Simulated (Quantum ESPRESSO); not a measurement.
# The (100) face of rock-salt TaN (12-atom slab): surface electronic structure, part 3 of 5

Wanted: the bands by layer, the work function or ionisation potential, and valence spectra of the (100) face of rock-salt TaN (12-atom slab). Spin–orbit coupling is left out of the bands unless a step names it.

Quantum ESPRESSO 7.5; DFT, PBEsol, plane waves, ultrasoft GBRV pseudopotentials, scalar-relativistic.

So far, work function, upper face (eV): step 4 (planar potential and vacuum level) 3.19.

## 5. Projected DOS and spectra

projwfc.x splits the states by atom and shell, which the spectra need, since each shell has its own cross section.

File projwfc.in:

```
&projwfc
  prefix = 'pes'
  outdir = './tmp'
  filpdos = 'pes'
  ngauss = 0
  degauss = 0.00882
  DeltaE = 0.05
  Emin = -19.37
  Emax = 22.63
/
```

Launch:

```sh
$ OMP_NUM_THREADS=1 mpirun -n 4 projwfc.x -in projwfc.in > projwfc.out
```

The program printed:

```text
[banner, memory and clock lines left out]
Program PROJWFC v.7.5 starts

          URL

     ./tmp/pes.save/

     IMPORTANT: XC functional enforced from input :
     Exchange-correlation= PBESOL
                           (   1   4  10   8   0   0   0)
     Any further DFT definition will be discarded
     Please, verify this is what you really want

     negative rho (up, down):  2.912E-01 2.912E-01

     Gaussian broadening (read from input): ngauss,degauss=   0    0.008820

     Calling projwave ....
     one sub-group per band group will be used

     linear algebra parallelized on   4 procs

  Problem Sizes
  natomwfc =          102
  nx       =           51
  nbnd     =           66
  nkstot   =           56
  npwx     =         1673
  nkb      =          198

     Atomic states used for projection
     (read from pseudopotential files):

     state #   1: atom   1 (N  ), wfc  1 (l=0 m= 1)
     state #   2: atom   1 (N  ), wfc  2 (l=1 m= 1)
     state #   3: atom   1 (N  ), wfc  2 (l=1 m= 2)
     state #   4: atom   1 (N  ), wfc  2 (l=1 m= 3)
     state #   5: atom   2 (Ta ), wfc  1 (l=0 m= 1)
     state #   6: atom   2 (Ta ), wfc  2 (l=1 m= 1)
     state #   7: atom   2 (Ta ), wfc  2 (l=1 m= 2)
     state #   8: atom   2 (Ta ), wfc  2 (l=1 m= 3)
     state #   9: atom   2 (Ta ), wfc  3 (l=2 m= 1)
     state #  10: atom   2 (Ta ), wfc  3 (l=2 m= 2)
     state #  11: atom   2 (Ta ), wfc  3 (l=2 m= 3)
     state #  12: atom   2 (Ta ), wfc  3 (l=2 m= 4)
     state #  13: atom   2 (Ta ), wfc  3 (l=2 m= 5)
     state #  14: atom   2 (Ta ), wfc  4 (l=0 m= 1)
     state #  15: atom   2 (Ta ), wfc  5 (l=1 m= 1)
     state #  16: atom   2 (Ta ), wfc  5 (l=1 m= 2)
     state #  17: atom   2 (Ta ), wfc  5 (l=1 m= 3)
     state #  18: atom   3 (N  ), wfc  1 (l=0 m= 1)
     state #  19: atom   3 (N  ), wfc  2 (l=1 m= 1)
     state #  20: atom   3 (N  ), wfc  2 (l=1 m= 2)
     state #  21: atom   3 (N  ), wfc  2 (l=1 m= 3)
     state #  22: atom   4 (Ta ), wfc  1 (l=0 m= 1)
     state #  23: atom   4 (Ta ), wfc  2 (l=1 m= 1)
     state #  24: atom   4 (Ta ), wfc  2 (l=1 m= 2)
[...]
state #  35: atom   5 (N  ), wfc  1 (l=0 m= 1)
     state #  36: atom   5 (N  ), wfc  2 (l=1 m= 1)
     state #  37: atom   5 (N  ), wfc  2 (l=1 m= 2)
     state #  38: atom   5 (N  ), wfc  2 (l=1 m= 3)
[...]
state #  52: atom   7 (N  ), wfc  1 (l=0 m= 1)
     state #  53: atom   7 (N  ), wfc  2 (l=1 m= 1)
     state #  54: atom   7 (N  ), wfc  2 (l=1 m= 2)
     state #  55: atom   7 (N  ), wfc  2 (l=1 m= 3)
[...]
state #  69: atom   9 (N  ), wfc  1 (l=0 m= 1)
     state #  70: atom   9 (N  ), wfc  2 (l=1 m= 1)
     state #  71: atom   9 (N  ), wfc  2 (l=1 m= 2)
     state #  72: atom   9 (N  ), wfc  2 (l=1 m= 3)
[...]
state #  78: atom  10 (Ta ), wfc  3 (l=2 m= 2)
     state #  79: atom  10 (Ta ), wfc  3 (l=2 m= 3)
     state #  80: atom  10 (Ta ), wfc  3 (l=2 m= 4)
     state #  81: atom  10 (Ta ), wfc  3 (l=2 m= 5)
     state #  82: atom  10 (Ta ), wfc  4 (l=0 m= 1)
     state #  83: atom  10 (Ta ), wfc  5 (l=1 m= 1)
     state #  84: atom  10 (Ta ), wfc  5 (l=1 m= 2)
     state #  85: atom  10 (Ta ), wfc  5 (l=1 m= 3)
     state #  86: atom  11 (Ta1), wfc  1 (l=0 m= 1)
     state #  87: atom  11 (Ta1), wfc  2 (l=1 m= 1)
     state #  88: atom  11 (Ta1), wfc  2 (l=1 m= 2)
     state #  89: atom  11 (Ta1), wfc  2 (l=1 m= 3)
     state #  90: atom  11 (Ta1), wfc  3 (l=2 m= 1)
     state #  91: atom  11 (Ta1), wfc  3 (l=2 m= 2)
     state #  92: atom  11 (Ta1), wfc  3 (l=2 m= 3)
     state #  93: atom  11 (Ta1), wfc  3 (l=2 m= 4)
     state #  94: atom  11 (Ta1), wfc  3 (l=2 m= 5)
     state #  95: atom  11 (Ta1), wfc  4 (l=0 m= 1)
     state #  96: atom  11 (Ta1), wfc  5 (l=1 m= 1)
     state #  97: atom  11 (Ta1), wfc  5 (l=1 m= 2)
     state #  98: atom  11 (Ta1), wfc  5 (l=1 m= 3)
     state #  99: atom  12 (N  ), wfc  1 (l=0 m= 1)
     state # 100: atom  12 (N  ), wfc  2 (l=1 m= 1)
     state # 101: atom  12 (N  ), wfc  2 (l=1 m= 2)
     state # 102: atom  12 (N  ), wfc  2 (l=1 m= 3)

 k =   0.0000000000  0.0000000000  0.0000000000
==== e(   1) =   -58.83916 eV ====
     psi = 0.438*[#  39]+0.438*[#  56]+0.025*[#  32]+0.025*[#  83]+0.020*[#  49]
          +0.020*[#  66]+0.007*[#  31]+0.007*[#  82]+0.002*[#  14]+0.002*[#  95]
          +0.002*[#  22]+0.002*[#  48]+0.002*[#  65]+0.002*[#  73]+0.001*[#  15]
          +0.001*[#  96]
    |psi|^2 = 1.000
==== e(   2) =   -58.79663 eV ====
     psi = 0.448*[#  39]+0.448*[#  56]+0.026*[#  49]+0.026*[#  66]+0.012*[#  32]
          +0.012*[#  83]+0.007*[#  48]+0.007*[#  65]+0.004*[#  43]+0.004*[#  60]

    |psi|^2 = 1.000
==== e(   3) =   -58.64439 eV ====
     psi = 0.810*[#  86]+0.080*[#  73]+0.060*[#  83]+0.011*[#  66]+0.011*[#   5]
          +0.010*[#  82]+0.005*[#  65]+0.002*[#  70]+0.002*[#  90]+0.001*[#  95]
          +0.001*[#  96]+0.001*[#  22]+0.001*[#  48]
    |psi|^2 = 1.000
==== e(   4) =   -58.64423 eV ====
     psi = 0.809*[#   5]+0.080*[#  22]+0.061*[#  32]+0.013*[#  49]+0.010*[#  86]
          +0.010*[#  31]+0.004*[#  48]+0.002*[#   9]+0.002*[#  19]+0.002*[#  66]
          +0.002*[#  83]+0.001*[#  14]+0.001*[#  15]
    |psi|^2 = 1.000
==== e(   5) =   -58.51782 eV ====
     psi = 0.557*[#  22]+0.255*[#  73]+0.061*[#   5]+0.027*[#  86]+0.024*[#  15]
          +0.019*[#  49]+0.011*[#  96]+0.009*[#  14]+0.008*[#  66]+0.005*[#  95]
          +0.004*[#  48]+0.003*[#  32]+0.003*[#  65]+0.003*[#  26]+0.002*[#  31]
          +0.002*[#  83]+0.002*[#  39]+0.002*[#   9]+0.001*[#  77]
    |psi|^2 = 1.000
==== e(   6) =   -58.51770 eV ====
     psi = 0.553*[#  73]+0.252*[#  22]+0.062*[#  86]+0.029*[#   5]+0.024*[#  66]
          +0.023*[#  96]+0.012*[#  49]+0.010*[#  15]+0.008*[#  95]+0.004*[#  56]
          +0.004*[#  82]+0.003*[#  14]+0.003*[#  77]+0.002*[#  39]+0.002*[#  31]
          +0.002*[#  90]+0.001*[#  26]+0.001*[#  65]+0.001*[#  83]
    |psi|^2 = 1.000
==== e(   7) =   -25.75346 eV ====
     psi = 0.416*[#  40]+0.416*[#  57]+0.044*[#  23]+0.044*[#  74]+0.012*[#  36]
          +0.012*[#  53]+0.011*[#   6]+0.011*[#  87]+0.006*[#  49]+0.006*[#  66]
          +0.006*[#  19]+0.006*[#  70]+0.001*[#  32]+0.001*[#  48]+0.001*[#  65]
          +0.001*[#  83]
    |psi|^2 = 1.000
==== e(   8) =   -25.53263 eV ====
     psi = 0.225*[#  87]+0.224*[#   6]+0.166*[#  74]+0.165*[#  23]+0.087*[#  40]
          +0.086*[#  57]+0.009*[#  19]+0.009*[#  70]+0.006*[#  32]+0.006*[#  83]
          +0.002*[#   2]+0.002*[# 100]+0.002*[#  48]+0.002*[#  65]+0.002*[#  15]
          +0.002*[#  96]
    |psi|^2 = 1.000
==== e(   9) =   -25.46458 eV ====
[...]
|psi|^2 = 1.000
[...]
+0.001*[#  34]+0.001*[#  84]+0.001*[#  85]
[...]
+0.001*[#  34]+0.001*[#  84]+0.001*[#  85]
[...]
+0.002*[#  36]+0.002*[#  53]
[...]
+0.001*[#  21]+0.001*[#  71]+0.001*[#  72]
[...]
+0.001*[#  21]+0.001*[#  71]+0.001*[#  72]
[...]
+0.001*[#  21]+0.001*[#  71]+0.001*[#  72]
[...]
+0.001*[#  21]+0.001*[#  71]+0.001*[#  72]
[...]
+0.002*[#  74]
[...]
+0.002*[#  40]+0.002*[#  57]
[...]
+0.002*[#  31]+0.002*[#  82]
[...]
+0.003*[#  52]+0.003*[# 100]+0.002*[#  31]+0.002*[#  82]
[...]
+0.002*[#  87]
[...]
+0.001*[#   6]+0.001*[#  87]+0.001*[#   9]+0.001*[#  90]
[...]
+0.001*[#   2]+0.001*[# 100]
[...]
+0.002*[#  74]+0.001*[#  35]+0.001*[#  52]
[...]
+0.054*[#  93]
[...]
+0.002*[#  35]+0.002*[#  52]+0.001*[#  19]+0.001*[#  70]
[...]
+0.047*[#  63]
[...]
+0.001*[# 102]
[...]
+0.001*[# 102]
[...]
+0.001*[#  79]+0.001*[# 101]+0.001*[# 102]
[...]
+0.001*[#  79]+0.001*[# 101]+0.001*[# 102]
[...]
+0.001*[#  74]
[...]
+0.112*[#  80]
[...]
+0.001*[#  58]+0.001*[#  59]
[...]
+0.001*[#  58]+0.001*[#  59]
[...]
+0.006*[#  80]
[...]
+0.001*[#  34]+0.001*[#  84]+0.001*[#  85]
[...]
+0.001*[#  34]+0.001*[#  84]+0.001*[#  85]
[...]
+0.002*[#  21]+0.002*[#  71]+0.002*[#  72]
[...]
+0.002*[#  21]+0.002*[#  71]+0.002*[#  72]
[...]
+0.019*[#  63]
[...]
+0.143*[#  63]
[...]
+0.001*[#  16]+0.001*[#  17]+0.001*[#  97]+0.001*[#  98]
[...]
+0.001*[#  16]+0.001*[#  17]+0.001*[#  97]+0.001*[#  98]
[...]
+0.001*[#  16]+0.001*[#  17]+0.001*[#  97]+0.001*[#  98]
[...]
+0.001*[#  16]+0.001*[#  17]+0.001*[#  97]+0.001*[#  98]
[...]
+0.001*[#   2]
[...]
k =   0.0000000000  0.0833333333  0.0000000000
[...]
+0.001*[#  15]+0.001*[#  96]
[...]
+0.003*[#  65]+0.002*[#  70]+0.002*[#  90]+0.001*[#  96]
[...]
+0.003*[#  48]+0.002*[#  19]+0.002*[#   9]+0.001*[#  15]
[...]
+0.001*[#  82]+0.001*[#  84]+0.001*[#  85]
[...]
+0.001*[#  25]+0.001*[#  75]+0.001*[#  76]+0.001*[#  96]
[...]
+0.001*[#  66]+0.001*[#  74]
[...]
+0.001*[#  67]+0.001*[#  68]
[...]
+0.001*[#  75]+0.001*[#  76]
[...]
+0.003*[#  58]+0.003*[#  59]
[...]
+0.002*[#  97]+0.002*[#  98]
[...]
+0.001*[#  71]+0.001*[#  72]
[...]
k =   0.0000000000  0.1666666667  0.0000000000
[...]
+0.001*[#  54]+0.001*[#  55]
[...]
+0.001*[#  16]+0.001*[#  17]
[...]
+0.001*[#  72]+0.001*[#  99]
[...]
+0.001*[#  65]+0.001*[#  49]+0.001*[#  66]
[...]
+0.003*[#  76]+0.001*[#  43]+0.001*[#  60]
[...]
+0.001*[#   1]+0.001*[#  99]
[...]
+0.002*[#  90]+0.001*[#   6]+0.001*[#  87]
[...]
+0.002*[#  71]+0.002*[#  72]+0.002*[#  80]+0.002*[#  99]
[...]
+0.002*[#  76]+0.001*[#  32]+0.001*[#  83]
[...]
+0.001*[#  19]+0.001*[#  70]
[...]
+0.002*[# 102]
[...]
+0.001*[#  58]+0.001*[#  59]
[...]
+0.001*[#  90]
[...]
+0.001*[# 101]+0.001*[# 102]
[...]
+0.001*[#   3]+0.001*[#   4]+0.001*[# 101]+0.001*[# 102]
[...]
+0.057*[#   4]+0.057*[# 101]+0.057*[# 102]+0.038*[#   9]+0.038*[#
[... cut ...]

[...]
+0.001*[#  83]
[...]
+0.003*[#  85]+0.001*[#  49]+0.001*[#  66]
[...]
+0.002*[#  94]+0.001*[#  14]+0.001*[#  95]
[...]
+0.001*[#   6]+0.001*[#  13]+0.001*[#  87]+0.001*[#  94]
[...]
+0.002*[#  47]+0.002*[#  64]
[...]
+0.002*[#  47]+0.002*[#  64]
[...]
+0.001*[#  66]
[...]
+0.001*[# 101]+0.001*[# 102]
[...]
+0.001*[# 100]+0.001*[# 101]+0.001*[# 102]
[...]
+0.001*[#  87]
[...]
+0.003*[#  76]
[...]
+0.001*[# 102]
[...]
+0.001*[#  51]+0.001*[#  67]+0.001*[#  68]
[...]
+0.002*[#   7]+0.002*[#   8]+0.002*[#  88]+0.002*[#  89]
[...]
+0.001*[#  28]+0.001*[#  78]+0.001*[#  79]+0.001*[#  94]
    |psi|^2 = 0.997
==== e(  43) =     4.96794 eV ====
     psi = 0.146*[#   3]+0.146*[#   4]+0.146*[# 101]+0.146*[# 102]+0.027*[#   2]
[...]
+0.001*[#  71]+0.001*[#  72]+0.001*[#  43]+0.001*[#  60]
    |psi|^2 = 0.996
==== e(  44) =     5.04891 eV ====
     psi = 0.135*[#   3]+0.135*[#   4]+0.135*[# 101]+0.135*[# 102]+0.028*[#  10]
[...]
+0.002*[#  55]+0.001*[#  83]+0.001*[#  15]+0.001*[#  96]
    |psi|^2 = 0.996
==== e(  45) =     5.39915 eV ====
     psi = 0.117*[#   3]+0.117*[#   4]+0.117*[# 101]+0.117*[# 102]+0.057*[#  27]
[...]
+0.001*[#  92]
    |psi|^2 = 0.998
==== e(  46) =     5.55178 eV ====
     psi = 0.173*[#   3]+0.173*[#   4]+0.173*[# 101]+0.173*[# 102]+0.026*[#  10]
[...]
|psi|^2 = 0.996
==== e(  47) =     5.79362 eV ====
     psi = 0.079*[#  10]+0.079*[#  11]+0.079*[#  91]+0.079*[#  92]+0.063*[#   3]
[...]
|psi|^2 = 0.996
==== e(  48) =     5.81520 eV ====
     psi = 0.148*[#   2]+0.148*[# 100]+0.039*[#  19]+0.039*[#  70]+0.038*[#  27]
[...]
|psi|^2 = 0.996
==== e(  49) =     6.40627 eV ====
     psi = 0.222*[#   2]+0.222*[# 100]+0.034*[#  36]+0.034*[#  53]+0.021*[#  19]
[...]
+0.008*[#  20]+0.008*[#  21]+0.008*[#  71]+0.008*[#  72]+0.004*[#  44]
          +0.004*[#  45]+0.004*[#  47]+0.004*[#  61]+0.004*[#  62]+0.004*[#  64]
          +0.004*[#  43]+0.004*[#  60]+0.002*[#  49]+0.002*[#  66]+0.002*[#  16]
          +0.002*[#  17]+0.002*[#  97]+0.002*[#  23]+0.002*[#  30]+0.002*[#  74]
          +0.002*[#  81]+0.002*[#  98]+0.001*[#  31]+0.001*[#  82]
    |psi|^2 = 0.995
==== e(  50) =     7.27161 eV ====
     psi = 0.196*[#   2]+0.196*[# 100]+0.068*[#  36]+0.068*[#  53]+0.034*[#  44]
          +0.034*[#  45]+0.034*[#  61]+0.034*[#  62]+0.027*[#  27]+0.027*[#  28]
          +0.027*[#  78]+0.027*[#  79]+0.021*[#  19]+0.021*[#  70]+0.011*[#   3]
          +0.011*[#   4]+0.011*[# 101]+0.011*[# 102]+0.011*[#   1]+0.011*[#  99]
          +0.010*[#  10]+0.010*[#  11]+0.010*[#  91]+0.010*[#  92]+0.008*[#  32]
          +0.008*[#  83]+0.007*[#  26]+0.007*[#  77]+0.003*[#  2
```

It took 5.2 s on 4 MPI ranks of Arm Neoverse V2, shared host.

This step gave:

```yaml
zero_of_energy: Fermi level
share_of_occupied_states_in_no_projected_shell: 0.0038 of the occupied states in the window
dos_at_the_fermi_level: 4.566 states/eV/cell
```

The DOS has structure finer than the step of the table below, so its rows give means over 1 eV, whole bins alone (the curve runs from -20.5 to 0.920 eV). Peaks (eV: height): total -16.9: 6.87, -7.0: 13.6, -6.2: 9.32, -5.3: 9.81; Ta 5d -7.0: 4.17, -6.2: 3.18, -5.0: 3.15, -0.7: 3.97; N 2p -8.3: 3.05, -7.0: 8.00, -6.2: 5.43, -5.3: 6.01; Ta 6p -17.3: 1.16, -16.9: 1.24, -15.5: 0.811, -7.0: 1.20; Ta 6s -17.3: 0.477, -9.5: 0.381, -9.0: 0.538, -8.3: 0.529.

The DOS by E, zero at the Fermi level; means over each step; values in states/eV/cell:

| E (eV) | total | Ta 5d | N 2p | Ta 6p | Ta 6s | N 2s |
| --- | --- | --- | --- | --- | --- | --- |
| -19 | 0.0978 | 0.00107 | 2.0e-4 | 0.0147 | 0.0387 | 0.0431 |
| -18 | 1.21 | 0.125 | 0.00368 | 0.271 | 0.216 | 0.589 |
| -17 | 5.63 | 1.06 | 0.0120 | 0.985 | 0.280 | 3.29 |
| -16 | 3.42 | 0.526 | 0.0186 | 0.601 | 0.162 | 2.11 |
| -15 | 1.64 | 0.187 | 0.0110 | 0.326 | 0.0380 | 1.08 |
| -14 | 0 | 0 | 0 | 2.1e-6 | 0 | 5.7e-6 |
| -13 | 0 | 0 | 0 | 0 | 0 | 0 |
| -12 | 0 | 0 | 0 | 0 | 0 | 0 |
| -11 | 8.0e-4 | 2.9e-4 | 3.7e-4 | 1.1e-5 | 1.2e-4 | 6.1e-6 |
| -10 | 1.02 | 0.350 | 0.485 | 0.0330 | 0.138 | 0.0152 |
| -9 | 3.46 | 1.04 | 1.75 | 0.212 | 0.374 | 0.0768 |
| -8 | 4.91 | 1.44 | 2.65 | 0.370 | 0.359 | 0.0819 |
| -7 | 11.4 | 3.71 | 6.61 | 0.816 | 0.168 | 0.0851 |
| -6 | 8.10 | 2.66 | 4.78 | 0.473 | 0.0738 | 0.0895 |
| -5 | 6.65 | 2.23 | 3.88 | 0.427 | 0.0456 | 0.0430 |
| -4 | 1.22 | 0.501 | 0.664 | 0.0352 | 0.00643 | 0.0101 |
| -3 | 2.25 | 1.40 | 0.760 | 0.0302 | 0.0151 | 0.0168 |
| -2 | 2.66 | 1.95 | 0.591 | 0.0404 | 0.0265 | 0.0230 |
| -1 | 4.41 | 3.29 | 0.861 | 0.106 | 0.0461 | 0.0470 |
| 0 | 4.51 | 3.45 | 0.618 | 0.208 | 0.0824 | 0.0859 |

This run's widths, added to any smearing of the DOS itself: Gaussian 0.45 eV, Lorentzian 0.2 eV plus 0.05 an eV of depth. The intensity by binding energy, zero at the Fermi level; values in % of the maximum within 13 eV:

```csv
binding energy (eV),21.2 eV,150 eV,1253.6 eV,1486.7 eV,8047.8 eV
-1,2.34,1.40,3.47,3.49,3.42
0,30.5,11.9,50.3,50.8,50.1
1,58.5,23.0,93.2,94.0,92.0
2,41.5,19.1,63.3,63.8,62.4
3,31.9,19.3,43.5,43.8,42.6
4,24.7,23.1,25.5,25.4,24.5
5,80.9,85.0,71.7,71.3,68.2
6,93.8,90.4,87.4,87.0,84.0
7,98.2,82.5,99.0,99.0,99.3
8,49.7,44.2,51.6,51.6,54.8
9,31.0,26.7,34.6,34.6,38.4
10,12.4,11.0,15.0,15.0,16.7
11,3.45,4.45,4.83,4.76,4.90
12,-,4.00,3.43,3.31,3.14
13,-,5.61,3.97,3.75,3.28
14,-,12.6,7.40,6.85,5.55
15,-,51.0,26.2,24.0,18.4
16,-,73.1,46.4,42.9,34.4
17,-,60.3,53.6,50.1,42.6
18,-,25.3,22.5,21.1,19.4
19,-,8.40,7.11,6.65,6.28
20,-,3.78,3.13,2.93,2.66
```

Maxima picked by a test of local sharpness, so broad peaks and shoulders can be missing; peaks within 0.45 eV of a curve's cut are left out. Valence peaks, by row:

```csv
photon energy (eV),binding energy (eV),height (% of the maximum within 13 eV),main shell,its share (%)
21.2,6.855,100,N 2p,50.97
21.2,0.805,60.27,Ta 5d,85.89
150,15.71,76.61,N 2s,96.69
150,6.755,85.29,N 2p,86.64
150,5.355,100,N 2p,88.71
150,0.855,23.28,N 2p,57.53
1254,16.8,55.1,N 2s,61.75
1254,6.905,100,Ta 5d,91.34
1254,0.755,96.84,Ta 5d,97.8
1487,16.8,51.43,N 2s,58.2
1487,6.905,100,Ta 5d,92.64
1487,0.755,97.71,Ta 5d,98.09
8048,16.86,43.33,Ta 5d,43.53
8048,6.905,100,Ta 5d,91.21
8048,0.755,95.73,Ta 5d,97.62
```

The intensity has structure finer than the step of the table below, so its rows give means over 1 eV, whole bins alone (the curve runs from -20.5 to 1.42 eV). Peaks (eV: height): N K -6.9: 99.9; N K, E along x -6.9: 108; N K, E along y -6.9: 108; N K, E along z -7.1: 85.5, -5.3: 97.1; Ta L-beta5 -6.0: 100.0.

Shapes are the site's partial DOS without matrix elements, which overweights lines from ligand s bands. Table of intensity by emission energy less the core level's binding energy, zero at the Fermi level; means over each step; values in % of the unpolarised maximum:

```
emission energy less the core level's binding energy (eV)    N K  N K, E along x  N K, E along y  N K, E along z  Ta L-beta5
                                                      -19  0.209           0.209           0.209           0.208        14.6
                                                      -18  0.296           0.296           0.296           0.296        18.4
                                                      -17  0.428           0.407           0.407           0.471        21.6
                                                      -16  0.566           0.450           0.450           0.798        23.0
                                                      -15  0.591           0.492           0.492           0.787        23.1
                                                      -14  0.613           0.604           0.604           0.631        23.4
                                                      -13  0.838           0.852           0.852           0.810        25.5
                                                      -12   1.32            1.36            1.36            1.25        30.3
                                                      -11   2.81            2.95            2.95            2.54        38.7
                                                      -10   11.0            11.8            11.8            9.36        51.0
                                                       -9   28.6            29.4            29.4            27.0        66.6
                                                       -8   48.3            47.5            47.5            49.9        82.8
                                                       -7   91.1            96.6            96.6            80.1        95.3
                                                       -6   80.1            81.7            81.7            76.8        99.7
                                                       -5   60.3            54.9            54.9            71.3        96.6
                                                       -4   17.4            17.5            17.5            17.4        91.8
                                                       -3   14.0            14.3            14.3            13.5        89.9
                                                       -2   11.8            11.3            11.3            12.6        89.2
                                                       -1   14.3            14.9            14.9            13.1        83.7
                                                        0   6.21            5.76            5.76            7.03        69.5
```

Sums over each group's atoms; left-over states aren't shared out by site. Site centres, by row:

```csv
group,element,shell,occupied states,centre of occupied part (eV),centre up to the window's top (eV)
layer 1,N,2s,1.346,-14.82,-14.61
layer 1,N,2p,3.903,-5.25,-5.068
layer 1,Ta,6s,0.3642,-10.03,-9.144
layer 1,Ta,6p,0.8145,-9.688,-8.477
layer 1,Ta,5d,3.589,-5.304,-4.352
layer 2,N,2s,1.225,-16.41,-16.11
layer 2,N,2p,3.871,-6.768,-6.605
layer 2,Ta,6s,0.3178,-11.34,-10.94
layer 2,Ta,6p,0.7875,-11.38,-11.08
layer 2,Ta,5d,3.742,-5.478,-4.554
layer 3,N,2s,1.248,-16.13,-15.82
layer 3,N,2p,3.916,-6.473,-6.231
layer 3,Ta,6s,0.3294,-11.69,-11.27
layer 3,Ta,6p,0.8145,-11.7,-11.42
layer 3,Ta,5d,3.673,-5.911,-4.781
middle,N,2s,1.248,-16.13,-15.82
middle,N,2p,3.916,-6.473,-6.231
middle,Ta,6s,0.3294,-11.69,-11.27
middle,Ta,6p,0.8145,-11.7,-11.42
middle,Ta,5d,3.673,-5.911,-4.781
other layers,N,2s,2.571,-15.58,-15.33
other layers,N,2p,7.774,-6.006,-5.829
other layers,Ta,6s,0.6821,-10.64,-9.959
other layers,Ta,6p,1.602,-10.52,-9.69
other layers,Ta,5d,7.332,-5.393,-4.455
```

Recipe: projected DOS times atomic cross section and asymmetry factor (unpolarised light, 54.7° from the beam), occupied states only, Fermi edge at 20 K, a Lorentzian width of 0.2 eV growing by 0.05 eV per eV of binding energy, and a resolution of 0.45 eV. Each atom is damped by exp[−depth/(λ cos θ)], θ = 60° from the normal, λ from the universal curve. The files freeze Ta 4f, so the spectra stop above those lines. Curves are cut 10 eV under the photon energy, above any shell that the free atom's threshold puts out of reach, or at the lower edge of the window: 11.2 eV at 21.2 eV, 20.5 eV at 150 eV, 20.5 eV at 1253.6 eV, 20.5 eV at 1486.7 eV and 20.5 eV at 8047.8 eV. Matrix elements of the solid and inelastic losses aren't modelled, nor non-dipole terms, which matter above 3 keV.

(Part 3 of 5 ends here.)

[Logs are printed without paths, hosts, clocks, repeated set-up lines and the standing remarks that a program may print on its own settings, such as how far it seeks lower states.]

[Hosts, paths, dates, database ids (printed as entryN), source tags and the programs' standing remarks are cut or masked in the printed files.]

[Maps of the electrostatic potential energy from the unnamed code leave out the sawtooth potential of an applied field or a dipole correction, so their vacuum need not be flat; work functions include it.]
